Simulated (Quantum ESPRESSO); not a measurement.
**BaZrO3 (Pm-3m): mode Grüneisen parameters from a pressure series**

Aim: pressure coefficients and Grüneisen parameters of the optical modes of BaZrO3 (Pm-3m).

Program: Quantum ESPRESSO 7.5. Level of theory: DFT LDA, scalar-relativistic, plane waves, PseudoDojo norm-conserving pseudopotentials. Results are calculated unless marked as measured.

**1. The relaxed structure**

Symmetry: Pm-3m, No. 221, cubic system. The conventional cell has a = 4.150 Å, b = 4.150 Å, c = 4.150 Å, α = 90.00°, β = 90.00°, γ = 90.00°. Nearest to Ba lie 12 O at 2.93 Å. Nearest to Zr lie 6 O at 2.07 Å. Nearest to O lie 2 Zr at 2.07 Å and 4 Ba at 2.93 Å. Farther neighbours and most contacts between anions are not listed.

This is the cell after its relaxation at this level of theory, not the database cell from which that began.

**2. Runs at several pressures**

At each target pressure cell and atoms are relaxed, then the response at Γ is solved (no LO-TO term, no sum rule). Modes are followed by their symmetry labels, the optical ones numbered from below. Cutoff 92 Ry, k mesh 8×8×8. The relaxations use a cutoff a fifth higher.

From the response at 20 GPa:

The log of the run:

```text
[banners, grids, parts of the stress and lines that vanish by symmetry left out]
Program PHONON v.7.5
     Reading xml data from directory:

[...]
Exchange-correlation= PW
                           (   1   4   0   0   0   0   0)
[...]
kinetic-energy cut-off    =      92.0000  Ry
     charge density cut-off    =     368.0000  Ry
     convergence threshold     =      1.0E-18
[...]
Exchange-correlation= PW
                           (   1   4   0   0   0   0   0)
[...]
q = (   0.0000000   0.0000000   0.0000000 )
     49 Sym.Ops. (with q -> -q+G )
     G cutoff =  538.6836  (  52299 G-vectors)     FFT grid: ( 48, 48, 48)
     number of k points=    35
[...]
Mode symmetry, O_h (m-3m)  point group:
[...]
Dielectric constant
[...]
End of electric fields calculation
          Dielectric constant in cartesian axis
          (       4.918481347       0.000000000       0.000000000 )
          (       0.000000000       4.918481347       0.000000000 )
          (       0.000000000       0.000000000       4.918481347 )
          Effective charges (d Force / dE) in cartesian axis without acoustic sum rule applied (asr)
           atom    1  Ba    Mean Z*:        2.78401
      Ex  (        2.78401        0.00000        0.00000 )
      Ey  (        0.00000        2.78401        0.00000 )
      Ez  (        0.00000        0.00000        2.78401 )
           atom    2  Zr    Mean Z*:        6.14261
      Ex  (        6.14261        0.00000        0.00000 )
      Ey  (        0.00000        6.14261        0.00000 )
      Ez  (        0.00000        0.00000        6.14261 )
           atom    3  O     Mean Z*:       -2.97578
      Ex  (       -4.77169        0.00000        0.00000 )
      Ey  (        0.00000       -2.07782        0.00000 )
      Ez  (        0.00000        0.00000       -2.07782 )
           atom    4  O     Mean Z*:       -2.97578
      Ex  (       -2.07782        0.00000        0.00000 )
      Ey  (        0.00000       -4.77169        0.00000 )
      Ez  (        0.00000        0.00000       -2.07782 )
           atom    5  O     Mean Z*:       -2.97578
      Ex  (       -2.07782        0.00000        0.00000 )
      Ey  (        0.00000       -2.07782        0.00000 )
      Ez  (        0.00000        0.00000       -4.77169 )
          Effective charges Sum: Mean:       -0.00070
[...]
Effective charges (d Force / dE) in cartesian axis with asr applied:
           atom    1  Ba    Mean Z*:        2.78415
[...]
atom    2  Zr    Mean Z*:        6.14275
[...]
atom    3  O     Mean Z*:       -2.97563
[...]
atom    4  O     Mean Z*:       -2.97563
[...]
Dielectric constant in cartesian axis
          (       4.918481347       0.000000000       0.000000000 )
          (       0.000000000       4.918481347       0.000000000 )
          (       0.000000000       0.000000000       4.918481347 )
          Effective charges (d Force / dE) in cartesian axis without acoustic sum rule applied (asr)
           atom    1  Ba    Mean Z*:        2.78401
      Ex  (        2.78401        0.00000        0.00000 )
      Ey  (        0.00000        2.78401        0.00000 )
      Ez  (        0.00000        0.00000        2.78401 )
           atom    2  Zr    Mean Z*:        6.14261
      Ex  (        6.14261        0.00000        0.00000 )
      Ey  (        0.00000        6.14261        0.00000 )
      Ez  (        0.00000        0.00000        6.14261 )
           atom    3  O     Mean Z*:       -2.97578
      Ex  (       -4.77169        0.00000        0.00000 )
      Ey  (        0.00000       -2.07782        0.00000 )
      Ez  (        0.00000        0.00000       -2.07782 )
           atom    4  O     Mean Z*:       -2.97578
      Ex  (       -2.07782        0.00000        0.00000 )
      Ey  (        0.00000       -4.77169        0.00000 )
      Ez  (        0.00000        0.00000       -2.07782 )
           atom    5  O     Mean Z*:       -2.97578
      Ex  (       -2.07782        0.00000        0.00000 )
      Ey  (        0.00000       -2.07782        0.00000 )
      Ez  (        0.00000        0.00000       -4.77169 )
          Effective charges Sum: Mean:       -0.00070
[...]
Effective charges (d Force / dE) in cartesian axis with asr applied:
           atom    1  Ba    Mean Z*:        2.78415
[...]
atom    2  Zr    Mean Z*:        6.14275
[...]
atom    3  O     Mean Z*:       -2.97563
[...]
atom    4  O     Mean Z*:       -2.97563
[...]
atom    5  O     Mean Z*:       -2.97563
[...]
q = (    0.000000000   0.000000000   0.000000000 )
[...]
freq (    1) =      -0.052289 [THz] =      -1.744175 [cm-1]
     freq (    2) =      -0.052289 [THz] =      -1.744175 [cm-1]
     freq (    3) =      -0.052289 [THz] =      -1.744175 [cm-1]
     freq (    4) =       3.768207 [THz] =     125.693862 [cm-1]
     freq (    5) =       3.768207 [THz] =     125.693862 [cm-1]
     freq (    6) =       3.768207 [THz] =     125.693862 [cm-1]
     freq (    7) =       3.993479 [THz] =     133.208117 [cm-1]
     freq (    8) =       3.993479 [THz] =     133.208117 [cm-1]
     freq (    9) =       3.993479 [THz] =     133.208117 [cm-1]
     freq (   10) =       5.187487 [THz] =     173.035926 [cm-1]
     freq (   11) =       5.187487 [THz] =     173.035926 [cm-1]
     freq (   12) =       5.187487 [THz] =     173.035926 [cm-1]
     freq (   13) =      19.715332 [THz] =     657.632703 [cm-1]
     freq (   14) =      19.715332 [THz] =     657.632703 [cm-1]
     freq (   15) =      19.715332 [THz] =     657.632703 [cm-1]
[...]
Mode symmetry, O_h (m-3m)  point group:
     freq (   1-   3) =         -1.7  [cm-1]   --> T_1u G_15  G_4- I
     freq (   4-   6) =        125.7  [cm-1]   --> T_1u G_15  G_4- I
     freq (   7-   9) =        133.2  [cm-1]   --> T_2u G_25  G_5-
     freq (  10-  12) =        173.0  [cm-1]   --> T_1u G_15  G_4- I
     freq (  13-  15) =        657.6  [cm-1]   --> T_1u G_15  G_4- I

   JOB DONE.
```

The run near 16.0 GPa is held back.

| pressure (GPa) | volume (Å³/atom) | T1u(1) (cm⁻¹) | T2u (cm⁻¹) | T1u(2) (cm⁻¹) | T1u(3) (cm⁻¹) |
| --- | --- | --- | --- | --- | --- |
| -4.00 | 14.640 | 86.38 | 178.87 | 191.94 | 492.52 |
| 0.00 | 14.291 | 97.52 | 172.95 | 194.72 | 524.50 |
| 4.00 | 13.983 | 106.67 | 166.46 | 193.57 | 554.58 |
| 8.00 | 13.707 | 114.25 | 159.31 | 189.90 | 582.76 |
| 12.00 | 13.457 | 120.31 | 151.45 | 184.61 | 609.23 |
| 16.00 | 13.229 | ? | ? | ? | ? |
| 20.00 | 13.020 | 125.69 | 133.21 | 173.04 | 657.63 |

**3. The fit**

With u = ln(V/V₀), counted from the first relaxed cell, a cubic through P(u) has the slope −B at u = 0, which gives B = 175 GPa. Polynomials ln ω = ln ω₀ − γ u + c u² + d u³ through the other rows give γ, and the pressure coefficient is dω/dP = γ ω₀ / B. The held-back run has u = -0.0772.

| mode | ω₀ (cm⁻¹) | γ | c | d | dω/dP (cm⁻¹/GPa) | secant from -4 to 4 GPa | predicted at 16.0 GPa |
| --- | --- | --- | --- | --- | --- | --- | --- |
| T1u(1) | 97.4 | 4.597 | -15.57 | 46.3 | 2.56 | 2.54 | 123.9 |
| T2u | 172.9 | -1.541 | -6.79 | 71.8 | -1.52 | -1.55 | 142.6 |
| T1u(2) | 194.8 | 0.110 | -19.70 | -52.3 | 0.12 | 0.20 | 178.9 |
| T1u(3) | 524.5 | 2.584 | -1.30 | 4.1 | 7.75 | 7.76 | 634.2 |

**4. The run that was held back**

The log of the run:

```text
[banners, grids, parts of the stress and lines that vanish by symmetry left out]
[banner, memory and clock lines left out]
Program PHONON v.7.5

[...]
Exchange-correlation= PW
                           (   1   4   0   0   0   0   0)
[...]
kinetic-energy cut-off    =      92.0000  Ry
     charge density cut-off    =     368.0000  Ry
     convergence threshold     =      1.0E-18
[...]
Exchange-correlation= PW
                           (   1   4   0   0   0   0   0)
[...]
q = (   0.0000000   0.0000000   0.0000000 )
     49 Sym.Ops. (with q -> -q+G )
     G cutoff =  544.4526  (  52971 G-vectors)     FFT grid: ( 48, 48, 48)
     number of k points=    35
[...]
Mode symmetry, O_h (m-3m)  point group:
[...]
Dielectric constant
[...]
End of electric fields calculation
          Dielectric constant in cartesian axis
          (       4.911521286       0.000000000       0.000000000 )
          (       0.000000000       4.911521286       0.000000000 )
          (       0.000000000       0.000000000       4.911521286 )
          Effective charges (d Force / dE) in cartesian axis without acoustic sum rule applied (asr)
           atom    1  Ba    Mean Z*:        2.77491
      Ex  (        2.77491        0.00000        0.00000 )
      Ey  (        0.00000        2.77491        0.00000 )
      Ez  (        0.00000        0.00000        2.77491 )
           atom    2  Zr    Mean Z*:        6.13463
      Ex  (        6.13463        0.00000        0.00000 )
      Ey  (        0.00000        6.13463        0.00000 )
      Ez  (        0.00000        0.00000        6.13463 )
[...]
Ey  (        0.00000       -2.06820        0.00000 )
      Ez  (        0.00000        0.00000       -4.77383 )
          Effective charges Sum: Mean:       -0.00069
[...]
Effective charges (d Force / dE) in cartesian axis with asr applied:
           atom    1  Ba    Mean Z*:        2.77505
[...]
atom    2  Zr    Mean Z*:        6.13477
[...]
atom    3  O     Mean Z*:       -2.96994
[...]
atom    4  O     Mean Z*:       -2.96994
[...]
atom    5  O     Mean Z*:       -2.96994
[...]
q = (    0.000000000   0.000000000   0.000000000 )
[...]
freq (    1) =      -0.047021 [THz] =      -1.568466 [cm-1]
     freq (    2) =      -0.047021 [THz] =      -1.568466 [cm-1]
     freq (    3) =      -0.047021 [THz] =      -1.568466 [cm-1]
     freq (    4) =       3.731580 [THz] =     124.472098 [cm-1]
     freq (    5) =       3.731580 [THz] =     124.472098 [cm-1]
     freq (    6) =       3.731580 [THz] =     124.472098 [cm-1]
     freq (    7) =       4.281675 [THz] =     142.821306 [cm-1]
     freq (    8) =       4.281675 [THz] =     142.821306 [cm-1]
     freq (    9) =       4.281675 [THz] =     142.821306 [cm-1]
     freq (   10) =       5.354371 [THz] =     178.602589 [cm-1]
     freq (   11) =       5.354371 [THz] =     178.602589 [cm-1]
     freq (   12) =       5.354371 [THz] =     178.602589 [cm-1]
     freq (   13) =      19.010444 [THz] =     634.120171 [cm-1]
     freq (   14) =      19.010444 [THz] =     634.120171 [cm-1]
     freq (   15) =      19.010444 [THz] =     634.120171 [cm-1]
[...]
Mode symmetry, O_h (m-3m)  point group:
     freq (   1-   3) =         -1.6  [cm-1]   --> T_1u G_15  G_4- I
     freq (   4-   6) =        124.5  [cm-1]   --> T_1u G_15  G_4- I
     freq (   7-   9) =        142.8  [cm-1]   --> T_2u G_25  G_5-
     freq (  10-  12) =        178.6  [cm-1]   --> T_1u G_15  G_4- I
     freq (  13-  15) =        634.1  [cm-1]   --> T_1u G_15  G_4- I
```

It gives 124.47 (T1u(1)), 142.82 (T2u), 178.60 (T1u(2)) and 634.12 (T1u(3)) cm⁻¹; the largest miss is 0.60 cm⁻¹.

**5. What came out**

| Property | Result |
| --- | --- |
| pressure coefficient of T1u(1) | 2.56 cm⁻¹/GPa |
| pressure coefficient of T2u | -1.52 cm⁻¹/GPa |
| pressure coefficient of T1u(2) | 0.12 cm⁻¹/GPa |
| pressure coefficient of T1u(3) | 7.75 cm⁻¹/GPa |
| bulk modulus | 175 GPa |

In words: Of the modes listed, the T1u(3) mode of BaZrO3 (Pm-3m) shifts most, by 7.7 cm⁻¹ a GPa at zero pressure. At the highest pressure T2u and T1u(2) lie lower than at rest. For T1u(2) the fitted slope and the secant differ by more than 8 %: these modes bend, and their coefficients hang on the form of the fit. These are harmonic values at zero temperature for the structure held in this symmetry; a run at Γ can't show instabilities elsewhere in the zone, and a change of phase was not looked for.

Wall times in the study that this comes from, which may hold more runs than are used here (LDA, BaZrO3, 5 atoms, k-mesh 8×8×8, cutoff 92 Ry), all on 8 MPI ranks of Arm Neoverse V2, shared host:

| program | run | runs | wall time |
| --- | --- | --- | --- |
| Quantum ESPRESSO's pw.x | SCF | 7 | 16 to 19 s each |
| Quantum ESPRESSO's ph.x | phonons by linear response | 7 | 8.9 to 11 min each |

Each time is that of one step. Some steps read the files of earlier runs, which need not all be listed here.

[Host names and launcher messages were left out of these logs when they were recorded.]

[Logs are printed without paths, hosts, clocks, repeated set-up lines and the standing remarks that a program may print on its own settings, such as how far it seeks lower states.]

[Hosts, paths, dates, database ids (printed as entryN), source tags and the programs' standing remarks are cut or masked in the printed files.]
